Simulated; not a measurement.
# MgH2 (Pbcn): V_H, q = 0

Wanted: the geometry of V_H at charge 0 in MgH2 (Pbcn), and the states that it brings. We take a cell of 96 host atoms with 1 H taken out.

Program: an electronic-structure code. Level of theory: plane-wave PAW DFT, r2SCAN; relaxation and single points of a defect supercell. Results are calculated unless marked as measured.

### 1. The starting structure

The cell holds 95 atoms: 32 Mg and 63 H. Cell: a = 8.956 Å, b = 10.803 Å, c = 9.804 Å, α = 90.0°, β = 90.0°, γ = 90.0°. It derives from MgH2 (space group Pbcn). Nearest the centre at fractional (0.636, 0.445, 0.540): Mg62 at 1.91 Å, Mg49 at 1.94 Å, Mg86 at 1.99 Å, H80 at 2.49 Å, H65 at 2.63 Å, H93 at 2.71 Å, H69 at 2.71 Å, H83 at 2.72 Å.

Screening for the image-charge correction: ε∞ = (4.21, 4.31, 4.31), ε0 = (11.71, 11.32, 11.39), computed on the host (DFPT, PBEsol).

The cell's shortest repeat is 9.0 Å.

The run is spin-polarised, with the moment locked to 1 μB.

### 2. Geometry, r2SCAN

Each atom starts 0.03 Å or so off its site in a random direction. Forces are taken at the zone centre alone. The electron count is odd, so at least one spin is unpaired; this run locks the moment at 1 μB.

Contents of q0_M1.relax/input.yaml:

```yaml
crystal:
  lattice:
    - [4.47819636, 0.0, 0.0]
    - [0.0, 5.4013991, 0.0]
    - [0.0, 0.0, 4.90197395]
  atoms:
    - { symbol: Mg, position: [0.5, 0.83404754, 0.75] }
    - { symbol: Mg, position: [0.0, 0.66595246, 0.25] }
    - { symbol: Mg, position: [0.5, 0.16595246, 0.25] }
    - { symbol: Mg, position: [0.0, 0.33404754, 0.75] }
    - { symbol: H, position: [0.72799435, 0.89007645, 0.41977798] }
    - { symbol: H, position: [0.22799435, 0.60992355, 0.58022202] }
    - { symbol: H, position: [0.77200565, 0.60992355, 0.91977798] }
    - { symbol: H, position: [0.27200565, 0.89007645, 0.08022202] }
    - { symbol: H, position: [0.72799435, 0.10992355, 0.91977798] }
    - { symbol: H, position: [0.22799435, 0.39007645, 0.08022202] }
    - { symbol: H, position: [0.77200565, 0.39007645, 0.41977798] }
    - { symbol: H, position: [0.27200565, 0.10992355, 0.58022202] }
  supercell: [2, 2, 2]
  defects: [{ vacancy: 67 }]
basis:
  ecutwfc: 500
  xc_grid: 2
hamiltonian:
  xc: r2scan
kpoints:
  mp_grid: { grid: [1, 1, 1] }
magnetization:
  spin_polarized: true
  initial_magnetization: 1
  spin_locking: { lock_magnetization: hard }
scf:
  occupations: { method: fixed }
  max_iter: 100
output:
  forces: true
  charged_corrections:
    epsilon: [4.21, 4.31, 4.31]
    static_epsilon: [11.71, 11.32, 11.39]
relax:
  f_tol: 0.02
  max_steps: 80
  random_displacement: { amplitude: 0.03, seed: 8776 }
checkpoint:
  write: "../q0_M1.relax.run"
  compress: false
  write_wavefunctions: true
  write_every: 100000
```

On the command line:

```console
$ dft run input.yaml --threads 4 --pin off --max-ram 6594MiB --backend cpu --events-out ev --progress --plain --runs-dir out
```

Numbers of over 12 decimals in the logs are rounded to 6 here.

The log of the run:

```text
[... repeated set-up lines and file paths are left out, and long positions are rounded to six places ...]
Warning: This run holds its total moment fixed (magnetization.spin_locking.lock_magnetization: hard) and mixes its density by anderson or broyden (scf.mixing.algorithm, typed or taken by auto). [...]
Engine: dft, aarch64-unknown-linux-gnu
Pseudopotentials: kind: paw
Pseudopotential: Mg, paw, valence charge 10, recommended cutoff 500 eV (meta_gga), Mg.paw
Pseudopotential: H, paw, valence charge 1, recommended cutoff 500 eV (meta_gga), H.paw
Functional definition: r2SCAN
  parameter k0 = 0.174
  parameter k1 = 0.065
  parameter a1 = 4.9479
  exchange = r2scan_x(k0 = k0, k1 = k1, a1 = a1)
  correlation = r2scan_c
Crystal: 95 atoms, lattice volume = 948.572 Å³
Basis set: ecut = 500 eV, 24133 PW (Γ), exchange–correlation on 144×160×144 points (8 copies of the dense FFT grid, shifted against one another)
Bands: 287, of which v1, the nominal top of the filled ones, is band 192 counted from 1 (191 counted from 0)
Symmetry: 1 space group operations
k-points: 1
Non-local potential: Mg, projectors of the file, l = 0: 3, l = 1: 2, l = 2: 1
Non-local potential: H, projectors of the file, l = 0: 2, l = 1: 1
PAW form: soft (Blöchl's): semilocal exchange-correlation on the pseudo side does not see the compensation charge
PAW frozen core: Mg, regenerated for the run's functional (the file was generated under x = pbe(κ = 0.804, μ = 0.219515), c = pbe(β = 0.066725))
PAW one-centre angular grid: Mg, 302 points (default); XC on 224 Gauss nodes
PAW one-centre angular grid: H, 302 points (default); XC on 160 Gauss nodes
Initial density: superposition of atomic densities (chi_scale 0.1, normalization cell, long waves kept (reshape's long-wave potential 0.02 eV rms))
Starting moments: Σ|m| = 1 μB on 95 of 95 sites
Initial wavefunctions: pseudopotential atomic-orbital guess
Functional: x = r2scan, c = r2scan; τ floored in thin density (d = 2e-4 eV/Å³)
SCF iter   1: F=—  HF=-62680.157321 eV  |F-HF|=—  |Δ(HF+E_count)|=         —  Δρ=4.06e-2 (↑4.04e-2 ↓4.06e-2)  dr2=5.64e1  dr2_τ=8.58e-2  dr2_m=4.75e-2  M=1.000 μB ∫|m|=1.046 μB  β_m=1.20  ethr=3.10e-3  ⟨swp⟩=5.0  Hψ=1602  notcnv=0  defer=180
preconditioner: auto → Resta (q_TF=auto, 2.346 Å⁻¹)  ε∞=2.2  [insulator: Δε(μ)=0.879 eV  Ē_g=12.323 eV  n_scr=208 (ndim 8)  ℏωp=13.6 eV  f_vac=0.000  ε∞_Penn≈2.2]
spin=Collinear: Resta preconditioning applied to the charge; magnetization (m = ρ↑ − ρ↓) channel mixes plain (no charge-response kernel on spin).
SCF iter   2: F=—  HF=-62676.621240 eV  |F-HF|=—  |Δ(HF+E_count)|=    3.54e0  Δρ=2.87e-2 (↑2.86e-2 ↓2.87e-2)  dr2=2.94e1  dr2_τ=1.00e-1  dr2_m=1.04e-3  M=1.000 μB ∫|m|=1.110 μB  β_m=1.20  ethr=3.10e-3  ⟨swp⟩=2.0  Hψ=608  notcnv=0  defer=174  κ⁻¹=1.0e0(r=1)
SCF iter   3: F=—  HF=-62671.555783 eV  |F-HF|=—  |Δ(HF+E_count)|=    5.07e0  Δρ=5.06e-3 (↑4.57e-3 ↓5.06e-3)  dr2=2.86e-1  dr2_τ=2.56e-2  dr2_m=5.91e-3  M=1.000 μB ∫|m|=1.150 μB  β_m=1.20  ethr=3.10e-3  ⟨swp⟩=2.5  Hψ=640  notcnv=0  defer=177  κ⁻¹=3.3e-3(r=2)
SCF iter   4: F=—  HF=-62671.772826 eV  |F-HF|=—  |Δ(HF+E_count)|=   2.17e-1  Δρ=3.16e-3 (↑3.16e-3 ↓3.08e-3)  dr2=1.42e-1  dr2_τ=5.32e-3  dr2_m=4.73e-4  M=1.000 μB ∫|m|=1.108 μB  β_m=1.20  ethr=7.47e-5  ⟨swp⟩=3.0  Hψ=620  notcnv=0  defer=186  κ⁻¹=1.1e-3(r=3)
SCF iter   5: F=—  HF=-62671.924039 eV  |F-HF|=—  |Δ(HF+E_count)|=   1.51e-1  Δρ=1.07e-3 (↑1.07e-3 ↓1.07e-3)  dr2=1.63e-2  dr2_τ=5.09e-4  dr2_m=5.97e-4  M=1.000 μB ∫|m|=1.092 μB  β_m=1.20  ethr=3.72e-5  ⟨swp⟩=3.5  Hψ=538  notcnv=0  defer=187  κ⁻¹=4.3e-4(r=4)
SCF iter   6: F=—  HF=-62671.945163 eV  |F-HF|=—  |Δ(HF+E_count)|=   2.11e-2  Δρ=2.55e-4 (↑2.34e-4 ↓2.55e-4)  dr2=1.32e-3  dr2_τ=1.71e-5  dr2_m=2.03e-5  M=1.000 μB ∫|m|=1.091 μB  β_m=1.20  ethr=4.25e-6  ⟨swp⟩=2.5  Hψ=628  notcnv=0  defer=186  κ⁻¹=3.4e-5(r=5)
SCF iter   7: F=—  HF=-62671.945485 eV  |F-HF|=—  |Δ(HF+E_count)|=   3.21e-4  Δρ=1.10e-4 (↑1.10e-4 ↓9.62e-5)  dr2=2.71e-4  dr2_τ=3.16e-6  dr2_m=4.68e-6  M=1.000 μB ∫|m|=1.092 μB  β_m=1.20  ethr=3.45e-7  ⟨swp⟩=2.5  Hψ=791  notcnv=0  defer=183  κ⁻¹=8.8e-6(r=6)
SCF iter   8: F=—  HF=-62671.945542 eV  |F-HF|=—  |Δ(HF+E_count)|=   5.70e-5  Δρ=3.38e-5 (↑3.26e-5 ↓3.38e-5)  dr2=2.52e-5  dr2_τ=6.14e-7  dr2_m=6.31e-7  M=1.000 μB ∫|m|=1.093 μB  β_m=1.20  ethr=7.07e-8  ⟨swp⟩=2.0  Hψ=784  notcnv=0  defer=187  κ⁻¹=7.9e-7(r=7)
SCF iter   9: F=—  HF=-62671.945572 eV  |F-HF|=—  |Δ(HF+E_count)|=   3.02e-5  Δρ=2.07e-5 (↑2.01e-5 ↓2.07e-5)  dr2=1.01e-5  dr2_τ=2.09e-7  dr2_m=2.81e-8  M=1.000 μB ∫|m|=1.092 μB  β_m=1.20  ethr=2.61e-9  ⟨swp⟩=4.0  Hψ=1383  notcnv=0  κ⁻¹=8.6e-8(r=8)
SCF iter  10: F=—  HF=-62671.945587 eV  |F-HF|=—  |Δ(HF+E_count)|=   1.48e-5  Δρ=7.09e-6 (↑6.84e-6 ↓7.09e-6)  dr2=1.13e-6  dr2_τ=1.85e-8  dr2_m=6.39e-8  M=1.000 μB ∫|m|=1.092 μB  β_m=1.20  ethr=2.61e-9  ⟨swp⟩=3.5  Hψ=1094  notcnv=0  κ⁻¹=2.6e-8(r=8)
SCF iter  11: F=-62671.945587 eV  HF=-62671.945587 eV  |F-HF|=5.33e-8  |Δ(HF+E_count)|=   8.81e-7  Δρ=2.18e-6 (↑2.02e-6 ↓2.18e-6)  dr2=1.82e-7  dr2_τ=7.90e-10  dr2_m=5.71e-9  M=1.000 μB ∫|m|=1.092 μB  ethr=2.95e-10  ⟨swp⟩=3.5  Hψ=1030  notcnv=0
SCF 1 converged in 11 iterations: F = -62671.945587 eV  dr2 = 1.82e-7
  greatest PAW one-centre occupation: 1.000 electrons in one spin orbital (limit 2), on the Mg atom at site 61 (counted from 0), in its partial waves of l = 0
relax step   1: F+E_penalty+E_count = -62671.94558740 eV  Δ(F+E_penalty+E_count) = +0.000e0 eV  max|allowed force component| = 3.823e-1 eV/Å  Δτ_max = 0.0000 Å  (11 SCF iters, dr2 threshold 1.00e-5 eV, accepted)
[... the SCF cycles and remarks between the steps are left out from here to the last step ...]
relax step   2: F+E_penalty+E_count = -62671.97312476 eV  Δ(F+E_penalty+E_count) = -2.754e-2 eV  max|allowed force component| = 3.488e-1 eV/Å  Δτ_max = 0.1035 Å  (8 SCF iters, dr2 threshold 9.14e-6 eV, accepted)
relax step   3: F+E_penalty+E_count = -62672.18080538 eV  Δ(F+E_penalty+E_count) = -2.077e-1 eV  max|allowed force component| = 2.257e-2 eV/Å  Δτ_max = 0.0708 Å  (8 SCF iters, dr2 threshold 7.60e-6 eV, accepted)
SCF iter   1: F=—  HF=-62672.180377 eV  |F-HF|=—  |Δ(HF+E_count)|=         —  Δρ=2.71e-4 (↑2.70e-4 ↓2.71e-4)  dr2=2.30e-3  dr2_τ=3.35e-4  dr2_m=1.31e-6  M=1.000 μB ∫|m|=1.091 μB  β_m=1.20  ethr=6.73e-6  ⟨swp⟩=5.0  Hψ=921  notcnv=0  defer=186
SCF iter   2: F=—  HF=-62672.182023 eV  |F-HF|=—  |Δ(HF+E_count)|=   1.65e-3  Δρ=1.98e-4 (↑1.96e-4 ↓1.98e-4)  dr2=1.25e-3  dr2_τ=2.46e-6  dr2_m=6.82e-8  M=1.000 μB ∫|m|=1.091 μB  β_m=1.20  ethr=6.01e-7  ⟨swp⟩=2.0  Hψ=973  notcnv=0  defer=187  κ⁻¹=1.0e0(r=1)
SCF iter   3: F=—  HF=-62672.181871 eV  |F-HF|=—  |Δ(HF+E_count)|=   1.51e-4  Δρ=7.62e-5 (↑7.62e-5 ↓7.51e-5)  dr2=1.89e-4  dr2_τ=3.95e-7  dr2_m=1.29e-7  M=1.000 μB ∫|m|=1.091 μB  β_m=1.20  ethr=3.25e-7  ⟨swp⟩=2.0  Hψ=476  notcnv=0  defer=179  κ⁻¹=2.5e-1(r=2)
SCF iter   4: F=—  HF=-62672.181854 eV  |F-HF|=—  |Δ(HF+E_count)|=   1.72e-5  Δρ=1.72e-5 (↑1.72e-5 ↓1.61e-5)  dr2=1.59e-5  dr2_τ=2.81e-8  dr2_m=2.69e-8  M=1.000 μB ∫|m|=1.091 μB  β_m=1.20  ethr=4.93e-8  ⟨swp⟩=2.0  Hψ=508  notcnv=0  defer=179  κ⁻¹=3.2e-3(r=3)
SCF iter   5: F=—  HF=-62672.182174 eV  |F-HF|=—  |Δ(HF+E_count)|=   3.20e-4  Δρ=8.29e-6 (↑5.54e-6 ↓8.29e-6)  dr2=8.51e-7  dr2_τ=7.72e-9  dr2_m=9.72e-8  M=1.000 μB ∫|m|=1.091 μB  β_m=1.20  ethr=4.16e-9  ⟨swp⟩=2.0  Hψ=515  notcnv=0  defer=179  κ⁻¹=8.9e-4(r=4)
SCF iter   6: F=—  HF=-62672.182175 eV  |F-HF|=—  |Δ(HF+E_count)|=   6.21e-7  Δρ=4.02e-6 (↑4.02e-6 ↓3.54e-6)  dr2=2.70e-7  dr2_τ=2.48e-9  dr2_m=3.36e-9  M=1.000 μB ∫|m|=1.091 μB  β_m=1.20  ethr=2.22e-10  ⟨swp⟩=2.0  Hψ=627  notcnv=0  defer=179  κ⁻¹=1.1e-4(r=5)
SCF iter   7: F=—  HF=-62672.182175 eV  |F-HF|=—  |Δ(HF+E_count)|=   2.12e-7  Δρ=1.51e-6 (↑1.40e-6 ↓1.51e-6)  dr2=6.08e-8  dr2_τ=4.22e-10  dr2_m=1.13e-9  M=1.000 μB ∫|m|=1.091 μB  β_m=1.20  ethr=2.61e-11  ⟨swp⟩=3.5  Hψ=1317  notcnv=0  κ⁻¹=3.2e-5(r=6)
SCF iter   8: F=-62672.182175 eV  HF=-62672.182175 eV  |F-HF|=5.91e-9  |Δ(HF+E_count)|=   7.69e-8  Δρ=4.79e-7 (↑4.34e-7 ↓4.79e-7)  dr2=5.14e-9  dr2_τ=3.22e-11  dr2_m=2.05e-10  M=1.000 μB ∫|m|=1.091 μB  ethr=1.59e-11  ⟨swp⟩=3.0  Hψ=1092  notcnv=0
SCF 4 converged in 8 iterations: F = -62672.182175 eV  dr2 = 5.14e-9
relax step   4: F+E_penalty+E_count = -62672.18217490 eV  Δ(F+E_penalty+E_count) = -1.370e-3 eV  max|allowed force component| = 3.070e-3 eV/Å  Δτ_max = 0.0081 Å  (8 SCF iters, accepted)
NSCF: frozen V_eff on 1 k-points
the search or the solves at the SCF's close seem to have found levels that the self-consistency loop had missed (the run counts 2). By its estimate they hold under 1e-12 electrons; where the run keeps them, the occupations were computed again with them
iter 1 solved again at ethr=1.34e-12 eV; its pass at ethr=3.10e-3 eV (dr2=5.15e-9 eV) is discarded
SCF iter   1: F=—  HF=-62672.182175 eV  |F-HF|=—  |Δ(HF+E_count)|=         —  Δρ=4.79e-7 (↑4.34e-7 ↓4.79e-7)  dr2=5.14e-9  dr2_τ=3.23e-11  dr2_m=2.06e-10  M=1.000 μB ∫|m|=1.091 μB  β_m=1.20  ethr=1.34e-12  ⟨swp⟩=2.5  Hψ=1907  notcnv=0
SCF iter   2: F=-62672.182175 eV  HF=-62672.182175 eV  |F-HF|=3.24e-9  |Δ(HF+E_count)|=   4.01e-9  Δρ=3.26e-7 (↑3.24e-7 ↓3.26e-7)  dr2=2.83e-9  dr2_τ=1.61e-11  dr2_m=1.25e-11  M=1.000 μB ∫|m|=1.091 μB  ethr=1.34e-12  ⟨swp⟩=2.5  Hψ=966  notcnv=0
SCF 5 converged in 2 iterations: F = -62672.182175 eV  dr2 = 2.83e-9
NSCF: frozen V_eff on 1 k-points
the band table was solved once a step of the walk had ended and its energy, with any forces and stress, was formed, with the checks that follow a solve (1728 applications of the Hamiltonian). They found nothing against the state; [...]
SCF converged after 2 iterations
Stability not checked: this state was not tested for a lower state beside it, because the mixer in use, unlike msr1, does not test its closes by its own steps (another_mixer; see scf.mixing.algorithm and scf.lower_state_search)
Magnetization: 1.0000 μB (192.0000 up, 191.0000 down)
Absolute magnetization: 1.0899 μB (∫|ρ↑−ρ↓|, with the PAW one-centre terms)
Spin contamination: 0.0025 ħ² per cell (⟨S²⟩ above its minimum at these occupations)
Per-site moments (μB) at R_I (Å): [(0.000245576, 0.786432), (0.000258068, 0.787047), (0.000124448, 0.786131), [... 92 left out ...]
Free energy (F): -62672.182175 eV
Harris-Foulkes:  -62672.182175 eV  (|F-HF|=3.24e-9)
Internal energy: -62672.182175 eV  (E = F + TS)
E sigma→0 (E₀):  -62672.182175 eV
Fermi energy:    4.210010 (↑ 4.210010, ↓ 1.911428) eV
--- Per-component energies (eV) ---
  E_band       = -12424.097928
  E_kinetic    = 3325.607889
  E_local      = -54746.494660  (includes V_loc(G=0)·N_el)
  E_nonlocal   = 3148.165241
  E_hartree    = 19624.893615
  E_xc         = -1469.415332
  E_vxc        = -2086.711925  (∫ρ·V_xc dr)
  E_paw        = -9512.538040  (= ΣΔE_a)
  E_vpaw       = -1427.682568  (= ΣTr[D̂ρ^β])
  E_aug_tail   = -0.029335  (compensation charges beyond the density's cutoff)
  E_vtau       = 113.260081  (kinetic-family band-sum trace: ∫τ·v_τ [+ j·A + Jᵃ·Aᵃ] dr)
  E_ewald      = -23041.532892
  E_core_change = -0.838661  (= ΣΔE_core)
  E_smearing   = -0.000000  (= −TS)
  E_closure    = 0.000000  (closes the sum)
  Σ components = -62672.182175   (vs F -62672.182175, Δ=0.00e0)
--- Forces (eV/Å), atoms counted from 1 ---
  atom   1  Mg     0.00100488     0.00145622     0.00072497
  atom   2  Mg    -0.00025973     0.00074136    -0.00075822
  [... 46 atoms left out ...]
  atom  49  Mg    -0.00098252    -0.00057022    -0.00000581
  [... 5 atoms left out ...]
  atom  55  H      0.00115115    -0.00104031    -0.00119572
  [... 6 atoms left out ...]
  atom  62  Mg    -0.00001676     0.00296815     0.00003202
  [... 2 atoms left out ...]
  atom  65  H      0.00200839    -0.00084947     0.00278105
  [... 3 atoms left out ...]
  atom  69  H     -0.00028103    -0.00240278    -0.00071566
  [... 10 atoms left out ...]
  atom  80  H      0.00133116    -0.00071915    -0.00046599
  [... 2 atoms left out ...]
  atom  83  H      0.00154989     0.00016392    -0.00140406
  [... 2 atoms left out ...]
  atom  86  Mg    -0.00270189    -0.00016014     0.00110075
  [... 6 atoms left out ...]
  atom  93  H      0.00002313     0.00297174     0.00045497
  [... 1 atom left out ...]
  atom  95  H      0.00040485     0.00015717     0.00158185
  max |Σ_I F_I| component: 1.08e-3 eV/Å
--- Band table (eV) ---
  k-point 0 ↑: bands = ["-74.5616", "-74.5323", "-74.5286", "-74.5061", [... 279 left out ...] "14.0639", "14.0714", "14.1859", "14.1979"]
  k-point 0 ↓: bands = ["-74.5430", "-74.5181", "-74.5165", "-74.5039", [... 279 left out ...] "14.0798", "14.0963", "14.1980", "14.2246"]
--- Relaxed structure (4 steps of the walk, 4 accepted, 0 SCFs on fresh bases) ---
  F+E_penalty+E_count = -62672.18217490 eV   max|allowed force component| = 3.070e-3 eV/Å
  atoms:
    - { symbol: Mg, position: [0.249648, 0.416899, 0.375199] }
    - { symbol: Mg, position: [-0.000193, 0.332246, 0.125120] }
    [... 46 atoms left out ...]
    - { symbol: Mg, position: [0.750014, 0.416217, 0.374464] }
    [... 5 atoms left out ...]
    - { symbol: H, position: [0.886955, 0.304635, 0.458586] }
    [... 6 atoms left out ...]
    - { symbol: Mg, position: [0.501248, 0.334420, 0.625061] }
    [... 2 atoms left out ...]
    - { symbol: H, position: [0.862132, 0.444419, 0.709043] }
    [... 3 atoms left out ...]
    - { symbol: H, position: [0.614668, 0.196003, 0.540633] }
    [... 10 atoms left out ...]
    - { symbol: H, position: [0.860062, 0.554938, 0.460060] }
    [... 2 atoms left out ...]
    - { symbol: H, position: [0.636593, 0.554552, 0.291032] }
    [... 2 atoms left out ...]
    - { symbol: Mg, position: [0.751172, 0.585027, 0.627034] }
    [... 6 atoms left out ...]
    - { symbol: H, position: [0.612192, 0.693411, 0.542077] }
    [... 1 atom left out ...]
    - { symbol: H, position: [0.635606, 0.555339, 0.790419] }
```

Elapsed: 2.3 min, on 4 threads of Arm Neoverse V1, shared host; peak memory 2.4 GiB.

Step by step:

| step | energy less that of the first step (eV) | largest force component (eV/Å) |
| --- | --- | --- |
| 1 | 0.0000 | 0.3823 |
| 2 | -0.0275 | 0.3488 |
| 3 | -0.2352 | 0.0226 |
| 4 | -0.2366 | 0.0031 |

The atoms that moved most (Å, from the sites as typed, ahead of the random displacement, the mean shift of all atoms taken out):

| atom | dx | dy | dz | length |
| --- | --- | --- | --- | --- |
| H80 | -0.034 | 0.001 | -0.001 | 0.034 |
| Mg86 | 0.012 | 0.024 | 0.017 | 0.032 |
| H93 | -0.015 | -0.016 | 0.016 | 0.027 |
| Mg62 | 0.013 | 0.017 | -0.002 | 0.022 |
| H23 | 0.015 | 0.001 | -0.015 | 0.021 |
| H65 | -0.015 | -0.005 | -0.011 | 0.019 |
| H55 | 0.010 | -0.002 | -0.016 | 0.019 |
| H46 | -0.012 | -0.009 | 0.011 | 0.019 |

The largest force component ends at 0.0031 eV/Å, within the tolerance of 0.02 eV/Å. The energy fell by 0.24 eV, counted from the randomly displaced start.

The atoms nearest to the centre after the run:

| atom | distance (Å) |
| --- | --- |
| Mg62 | 1.892 |
| Mg49 | 1.943 |
| Mg86 | 2.019 |
| H80 | 2.460 |
| H65 | 2.616 |
| H93 | 2.692 |
| H69 | 2.697 |
| H83 | 2.713 |
| H95 | 2.728 |

[end of part 1 of 2]

[Logs are printed without paths, hosts, clocks, repeated set-up lines and the standing remarks that a program may print on its own settings, such as how far it seeks lower states.]

[Hosts, paths, dates, database ids (printed as entryN), source tags and the programs' standing remarks are cut or masked in the printed files.]

[A defect's name tells the site on which it was built; relaxed atoms can leave that site.]

[For some hosts the program warned that the k-mesh of the response run may be too coarse for force constants and the static dielectric constant; such warnings are not shown here.]
